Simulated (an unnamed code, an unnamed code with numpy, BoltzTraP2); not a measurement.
# NaH: band edges, effective masses and transport, part 2 of 3

Aim: where do the bands of NaH have their extrema, how heavy are electrons and holes, and what Seebeck coefficient follows?

unnamed code; DFT PBEsol, scalar-relativistic, plane waves, PAW.

So far, gap on the ground-state mesh (eV): step 2 (a first look on a coarse mesh) 3.57; step 3 (relaxing cell and atoms, k-mesh 8×8×8, smearing width 0.02 eV) 3.61. The relaxed cell has a = 4.791 Å (conventional setting).

## (5) Band mesh and path

Transport needs the bands over the whole zone. They are solved at fixed density on 24×24×24 points, with empty bands.

File input.yaml:

```yaml
crystal:
  lattice:
    - [0.0, 2.3956887567, 2.3956887567]
    - [2.3956887567, 0.0, 2.3956887567]
    - [2.3956887567, 2.3956887567, 0.0]
  atoms:
    - { symbol: Na, position: [0.0, 0.0, 0.0] }
    - { symbol: H, position: [0.5, 0.5, 0.5] }
kpoints:
  mp_grid: { grid: [8, 8, 8] }
  band_path:
    path:
      - [[0.0, 0.0, 0.0], [0.5, 0.0, 0.5], [0.625, 0.25, 0.625]]
      - [[0.375, 0.375, 0.75], [0.0, 0.0, 0.0], [0.5, 0.5, 0.5], [0.5, 0.25, 0.75], [0.5, 0.0, 0.5]]
    npoints: 8
hamiltonian:
  xc: pbesol
scf:
  occupations: { method: gaussian, width: 0.01 }
  n_extra_bands: 8
output:
  eigenvalues: true
  boltztrap: { nscf_kmesh: [24, 24, 24] }
checkpoint:
  read: start.run
  write: ck
  compress: false
  write_wavefunctions: false
  write_every: 100000
```

Command:

```bash
dft run input.yaml --threads 2 --pin off --max-ram 5120MiB --backend cpu --events-out ev --progress --plain --runs-dir out
```

Numbers of over 12 decimals in the logs are rounded to 6 here.

Output:

```text
Warning: checkpoint.read: basis.xc_grid differs: saved 2, current 1 (points along each axis for each point of the dense box; where the key is left out runs that use forces, runs that use the stress, dielectric runs by a finite field, finite-displacement phonons, runs of phonons.displacement_patterns under a GGA or a meta-GGA, phonons by method: dfpt, dielectric runs by the response, runs on support functions, runs on [...]
[...]
Crystal: 2 atoms, lattice volume = 27.499 Å³
Basis set: ecut = 420 eV, 537 PW (Γ)
Bands: 13, of which v1, the nominal top of the filled ones, is band 5 counted from 1 (4 counted from 0)
Symmetry: 48 space group operations
[...]
k-points: 29 of 512
[...]
SCF iter   2: F=-1491.910583 eV  HF=-1491.910583 eV  |F-HF|=3.14e-11  |Δ(HF+E_count)|=   1.96e-9  Δρ=3.69e-7  dr2=1.73e-11  ethr=2.72e-12  ⟨swp⟩=3.6  Hψ=1060  notcnv=0
SCF 1 converged in 2 iterations: F = -1491.910583 eV  dr2 = 1.73e-11
[...]
NSCF: frozen V_eff on 50 k-points
[...]
SCF converged after 2 iterations
Free energy (F): -1491.910583 eV
[...]
Internal energy: -1491.910583 eV  (E = F + TS)
E sigma→0 (E₀):  -1491.910583 eV
Fermi energy:    2.781212 eV
[...]
--- Band table (eV; the first three rows and the last of 29) ---
  k-point 0: bands = [... 1 lower, -20.9868, -20.9868, -20.9868, -2.8082, 11.6246, 16.5411, 16.5411, 16.5411, ... 4 higher]
  k-point 1: bands = [... 1 lower, -21.0024, -20.9886, -20.9886, -2.5322, 10.6732, 13.9336, 15.7767, 15.7767, ... 4 higher]
  k-point 2: bands = [... 1 lower, -21.0399, -20.9931, -20.9931, -1.7460, 8.2079, 12.5116, 14.9856, 14.9856, ... 4 higher]
  k-point 28: bands = [... 1 lower, -21.0513, -21.0513, -21.0246, 0.9779, 6.8456, 6.8456, 9.3611, 17.5480, ... 4 higher]
```

It took 1.9 s on 2 threads of Arm Neoverse V2, shared host; peak memory 0.29 GiB.

The electronic bands at the labelled points (eV, zero at the Fermi level of the run; v1 is the highest filled band, c1 the lowest empty one):

```
    point     v1    c1     c2     c3
        Γ  -5.59  8.84  13.76  13.76
  halfway  -4.21  5.72   9.67  10.15
        X  -1.99  2.65   8.05   8.85
  halfway  -1.95  2.83   6.21   9.00
        U  -1.93  3.36   4.44   9.45
jump to K  -1.93  3.36   4.44   9.45
  halfway  -4.04  5.19   7.13  12.30
        Γ  -5.59  8.84  13.76  13.76
  halfway  -4.53  5.43   9.73  12.20
        L  -2.71  1.80   9.00  11.57
  halfway  -2.32  2.59   5.92   9.22
        W  -1.80  4.06   4.06   6.58
  halfway  -1.90  3.00   5.85   7.34
        X  -1.99  2.65   8.05   8.85
```

The electronic bands as a text plot (rows in eV, shown from -5.6 to 6.6 only):

```
    6.3 |              +         ++                       +   +
    5.8 |     ++        +     ++                      +      +
    5.3 |                       +           +          +
    4.8 |       ++       +  ++                          +   +
    4.3 |                 +   ++             ++          +++
    3.8 |         +        +++                           + +
    3.3 |                ++                             +   +
    2.8 |          ++++++                      +      ++     ++++
    2.3 |                                       +    +
    1.8 |                                        ++++
    1.3 |
    0.7 |
    0.2 |
   -0.3 |
   -0.8 |
   -1.3 |
   -1.8 |            ******                             *********
   -2.3 |          **      *                         ***
   -2.8 |         *         **                  *****
   -3.3 |       **            **               *
   -3.8 |                       *            **
   -4.3 |     **                            *
   -4.8 |    *                   **        *
   -5.3 |****                      ********
         Γ           X  U|K            Γ         L        W     X
```

The path shows an indirect gap of 3.61 eV (valence top at W, conduction bottom at L). The least direct gap is 4.52 eV.

## (6) Curvature at the band edges

Central differences along 13 directions give the curvature at each extremum. Two step lengths are used, which the caption names.

input.yaml, the sections that differ from step 5:

```yaml
kpoints:
  mp_grid: { grid: [8, 8, 8] }
output:
  eigenvalues: true
  eigenstates:
    kpoints:
      - [0.0, 0.0, -0.5]
      - [0.0, 0.003050286, -0.496949714]
      - [0.003050286, 0.0, -0.496949714]
      - [0.003050286, 0.003050286, -0.5]
      - [0.002156878, 0.002156878, -0.495686245]
      - [-0.002156878, 0.002156878, -0.5]
      - [0.002156878, 0.004313755, -0.497843122]
      - [-0.002156878, 0.0, -0.497843122]
      [... 151 more points cut here ...]
# crystal, hamiltonian, scf, checkpoint: as in step 5
```

Output:

```text
[...]
Crystal: 2 atoms, lattice volume = 27.499 Å³
Basis set: ecut = 420 eV, 537 PW (Γ)
Bands: 13, of which v1, the nominal top of the filled ones, is band 5 counted from 1 (4 counted from 0)
Symmetry: 48 space group operations
[...]
k-points: 29 of 512
[...]
SCF iter   2: F=-1491.910583 eV  HF=-1491.910583 eV  |F-HF|=3.14e-11  |Δ(HF+E_count)|=   1.96e-9  Δρ=3.69e-7  dr2=1.73e-11  ethr=2.72e-12  ⟨swp⟩=3.6  Hψ=1060  notcnv=0
SCF 1 converged in 2 iterations: F = -1491.910583 eV  dr2 = 1.73e-11
[...]
SCF converged after 2 iterations
Free energy (F): -1491.910583 eV
[...]
Internal energy: -1491.910583 eV  (E = F + TS)
E sigma→0 (E₀):  -1491.910583 eV
Fermi energy:    2.781212 eV
[...]
--- Band table (eV; the first three rows and the last of 29) ---
  k-point 0: bands = [... 1 lower, -20.9868, -20.9868, -20.9868, -2.8082, 11.6246, 16.5411, 16.5411, 16.5411, ... 4 higher]
  k-point 1: bands = [... 1 lower, -21.0024, -20.9886, -20.9886, -2.5322, 10.6732, 13.9336, 15.7767, 15.7767, ... 4 higher]
  k-point 2: bands = [... 1 lower, -21.0399, -20.9931, -20.9931, -1.7460, 8.2079, 12.5116, 14.9856, 14.9856, ... 4 higher]
  k-point 28: bands = [... 1 lower, -21.0513, -21.0513, -21.0246, 0.9779, 6.8456, 6.8456, 9.3611, 17.5480, ... 4 higher]
```

The job ended after 0.94 s (2 threads; peak memory 0.25 GiB).

This step gave:

```
gap                             : 3.607 eV
least direct gap at the extrema : 4.518 eV
```

Principal masses from central differences at 0.008 and 0.03 1/Å; none where several bands meet, where no mass tensor could be fitted or where the gap at the point is too small for a parabola. Band extrema:

| band | point | k1 | k2 | k3 | valleys in the zone | degeneracy | E - E_VBM (eV) | direct gap there (eV) | m1 (m_e) | m2 (m_e) | m3 (m_e) | DOS mass of one valley (m_e) | conductivity mass (m_e) | non-parabolicity (1/eV) |
| --- | --- | --- | --- | --- | --- | --- | --- | --- | --- | --- | --- | --- | --- | --- |
| conduction | L | 0 | 0 | -0.5 | 4 | 1 | 3.607 | 4.518 | 0.223 | 0.999 | 0.999 | 0.606 | 0.462 | - |
| conduction | X | 0 | -0.5 | -0.5 | 3 | 1 | 4.459 | 4.646 | 0.328 | 1.17 | 1.17 | 0.768 | 0.632 | - |
| valence | W | 0.25 | -0.5 | -0.25 | 6 | 1 | 0 | 5.868 | 1.08 | 1.08 | 3.37 | 1.58 | 1.4 | - |

Cartesian directions of the cell. Directional masses, by row:

```csv
band,point,branch from the edge,offset from the edge (eV),m along 100 (m_e),m along 010 (m_e),m along 001 (m_e),m along 110 (m_e),m along 101 (m_e),m along 011 (m_e),m along 111 (m_e)
conduction,L,1,0,0.462,0.462,0.462,0.301,0.999,0.999,0.72
conduction,X,1,0,0.328,1.17,1.17,0.513,0.513,1.17,0.633
valence,W,1,0,1.08,3.37,1.08,1.63,1.08,1.63,1.4
```

The band alignment (eV, zero at the valence-band maximum):

|  | energy (eV) |
| --- | --- |
| conduction L | 3.61 |
| conduction X | 4.46 |
| valence W | 0.00 |

The refined gap is 3.607 eV, within a few meV of the value on the ground-state mesh.

## (7) Boltzmann transport at constant relaxation time

The bands are interpolated by star functions and summed on a fine mesh. With rigid bands and one relaxation time τ, the Seebeck coefficient is free of τ and the conductivities scale with it.

This step: DFT PBEsol, scalar-relativistic, plane waves, PAW (unnamed code with numpy post-processing).

This step gave:

| Item | Value |
| --- | --- |
| hole density-of-states mass at 300 K | 5.83 m_e, all valleys |
| electron density-of-states mass at 300 K | 1.53 m_e, all valleys; rough where light |
| gap used | 3.607 eV |

Rigid bands, constant relaxation time; rows that the mesh does not resolve are left out; x, y and z agree. Transport, by row, the first 40 of 48 rows:

```csv
T (K),"doping (cm^-3, + holes)",mu - E_VBM (eV),S x (uV/K),sigma/tau x (1/(Ω m s)),kappa_e/tau x (W/(m K s)),S² sigma/tau x (W/(m K² s)),"R_H, B along z (cm³/C)",Lorenz number (1e-8 V²/K²),conductivity mass (m_e),minority/majority carriers,mean S with tau ~ 1/DOS (uV/K)
300,-1.00e21,3.838,-45.7,5.76e19,4.06e14,1.20e11,-0.00452,2.35,0.489,1.20e-65,-29.6
300,-3.00e20,3.707,-95.4,1.78e19,1.15e14,1.62e11,-0.015,2.15,0.475,6.30e-63,-68.1
300,-1.00e20,3.644,-166.8,5.98e18,3.55e13,1.66e11,-0.0446,1.98,0.472,2.10e-61,-131.7
300,-3.00e19,3.6,-260.5,1.80e18,1.02e13,1.22e11,-0.148,1.89,0.47,3.90e-60,-220.2
300,-1.00e19,3.568,-352,6.00e17,3.35e12,7.44e10,-0.443,1.86,0.469,4.00e-59,-309.7
300,-3.00e18,3.536,-454.6,1.80e17,9.99e11,3.72e10,-1.48,1.85,0.469,4.70e-58,-411.5
300,-1.00e18,3.507,-548.9,6.01e16,3.33e11,1.81e10,-4.43,1.85,0.469,4.30e-57,-505.6
300,-1.00e17,3.447,-747.2,6.01e15,3.32e10,3.36e9,-44.3,1.84,0.469,4.30e-55,-703.8
300,1.00e17,0.2112,934.4,1.96e15,1.21e10,1.72e9,44.1,2.06,1.43,4.30e-55,867.1
300,1.00e18,0.1517,736,1.96e16,1.21e11,1.06e10,4.41,2.06,1.43,4.30e-57,668.7
300,3.00e18,0.1232,641.4,5.90e16,3.64e11,2.43e10,1.47,2.06,1.43,4.80e-58,574.1
300,1.00e19,0.0919,537.8,1.96e17,1.21e12,5.68e10,0.44,2.06,1.43,4.30e-59,470.7
300,3.00e19,0.0631,443.8,5.89e17,3.64e12,1.16e11,0.146,2.06,1.43,4.70e-60,376.9
300,1.00e20,0.0303,342.2,1.96e18,1.22e13,2.30e11,0.0434,2.07,1.44,3.90e-61,276.2
300,3.00e20,-0.0025,253.4,5.87e18,3.67e13,3.77e11,0.0141,2.08,1.44,3.70e-62,189.8
300,1.00e21,-0.0475,166.8,1.94e19,1.22e14,5.40e11,0.00382,2.1,1.45,1.90e-63,111.9
600,-1.00e21,3.83,-87.3,5.72e19,7.50e14,4.37e11,-0.00454,2.18,0.492,7.80e-33,-59.7
600,-3.00e20,3.686,-161.8,1.76e19,2.10e14,4.61e11,-0.015,1.99,0.481,4.20e-31,-125
600,-1.00e20,3.604,-246.5,5.90e18,6.69e13,3.59e11,-0.0449,1.89,0.477,6.10e-30,-205.4
600,-3.00e19,3.533,-346.4,1.78e18,1.97e13,2.13e11,-0.149,1.85,0.476,8.10e-29,-303.4
600,-1.00e19,3.473,-440,5.92e17,6.53e12,1.15e11,-0.448,1.84,0.476,7.70e-28,-396.3
600,-3.00e18,3.41,-543.4,1.78e17,1.95e12,5.25e10,-1.49,1.83,0.476,8.70e-27,-499.4
600,-1.00e18,3.353,-637.9,5.92e16,6.51e11,2.41e10,-4.48,1.83,0.476,7.90e-26,-593.9
600,-1.00e17,3.234,-836.3,5.92e15,6.51e10,4.14e9,-44.8,1.83,0.476,7.90e-24,-792.3
600,1.00e17,0.4833,1028,1.91e15,1.88e10,2.01e9,32.4,1.65,1.48,7.90e-24,985.1
600,1.00e18,0.3643,829.5,1.91e16,1.88e11,1.31e10,3.24,1.65,1.48,7.90e-26,786.7
600,3.00e18,0.3074,734.9,5.72e16,5.64e11,3.09e10,1.08,1.65,1.48,8.80e-27,692
600,1.00e19,0.2451,631.2,1.91e17,1.88e12,7.59e10,0.324,1.65,1.48,7.90e-28,588.4
600,3.00e19,0.188,536.6,5.72e17,5.64e12,1.65e11,0.108,1.65,1.48,8.70e-29,494.2
600,1.00e20,0.1248,433.3,1.90e18,1.88e13,3.58e11,0.0321,1.64,1.48,7.70e-30,391.8
600,3.00e20,0.0653,339.9,5.70e18,5.63e13,6.59e11,0.0105,1.64,1.48,8.10e-31,301.1
600,1.00e21,-0.0063,239.8,1.89e19,1.86e14,1.09e12,0.00293,1.64,1.49,6.10e-32,210.2
900,-1.00e21,3.814,-122.2,5.67e19,1.05e15,8.47e11,-0.00455,2.07,0.497,9.50e-22,-87.7
900,-3.00e20,3.652,-207.7,1.74e19,3.00e14,7.48e11,-0.0151,1.92,0.487,2.60e-20,-166.6
900,-1.00e20,3.546,-296.5,5.82e18,9.74e13,5.12e11,-0.0451,1.86,0.484,3.00e-19,-252.8
900,-3.00e19,3.445,-398.1,1.75e18,2.89e13,2.77e11,-0.15,1.84,0.483,3.70e-18,-353.3
900,-1.00e19,3.357,-492.1,5.84e17,9.61e12,1.41e11,-0.451,1.83,0.483,3.40e-17,-447.1
900,-3.00e18,3.263,-595.7,1.75e17,2.88e12,6.21e10,-1.5,1.83,0.483,3.80e-16,-550.5
900,-1.00e18,3.178,-690.3,5.84e16,9.60e11,2.78e10,-4.51,1.83,0.483,3.50e-15,-645.1
900,-1.00e17,2.999,-888.7,5.84e15,9.60e10,4.61e9,-45.1,1.83,0.483,3.50e-13,-843.4
```

Mean of the diagonal. Seebeck coefficient against p-type doping:

```
p-type doping (cm^-3)  300 K (μV/K)  600 K (μV/K)  900 K (μV/K)
               1.0e17           934          1028          1067
               1.0e18           736           830           869
               3.0e18           641           735           774
               1.0e19           538           631           670
               3.0e19           444           537           576
               1.0e20           342           433           472
               3.0e20           253           340           378
               1.0e21           167           240           275
```

Table of density of states by energy, zero at the valence-band maximum; read off at these points:

| energy (eV) | density of states (states/eV/cell) |
| --- | --- |
| -1.40 | 0.547 |
| -1.20 | 0.641 |
| -1.00 | 0.798 |
| -0.80 | 1.05 |
| -0.60 | 1.05 |
| -0.40 | 1.10 |
| -0.20 | 1.41 |
| -0.14 | 1.55 |
| 0.00 | 0.160 |
| 0.20 | 0 |
| 0.40 | 0 |
| 0.60 | 0 |
| 0.80 | 0 |
| 1.00 | 0 |
| 1.20 | 0 |
| 1.40 | 0 |
| 1.60 | 0 |
| 1.80 | 0 |
| 2.00 | 0 |
| 2.20 | 0 |
| 2.40 | 0 |
| 2.60 | 0 |
| 2.80 | 0 |
| 3.00 | 0 |
| 3.20 | 0 |
| 3.40 | 0 |
| 3.60 | 0.018 |
| 3.80 | 0.162 |
| 4.00 | 0.242 |
| 4.20 | 0.313 |
| 4.40 | 0.385 |
| 4.60 | 0.617 |
| 4.80 | 0.826 |
| 5.00 | 1.32 |

Settings: bands on 24×24×24 points, 2526 star functions (5 a point), sums on 120×120×120; no shift of the gap.

The thermal density-of-states mass of electrons, 1.5 mₑ, agrees with 1.5 mₑ from the curvature and the valley count.

(Part 2 of 3 ends here.)

[Launcher and loader lines and one remark on files are left out of these logs.]

[Logs are printed without paths, hosts, clocks, repeated set-up lines and the standing remarks that a program may print on its own settings, such as how far it seeks lower states.]

[Hosts, paths, dates, database ids (printed as entryN), source tags and the programs' standing remarks are cut or masked in the printed files.]
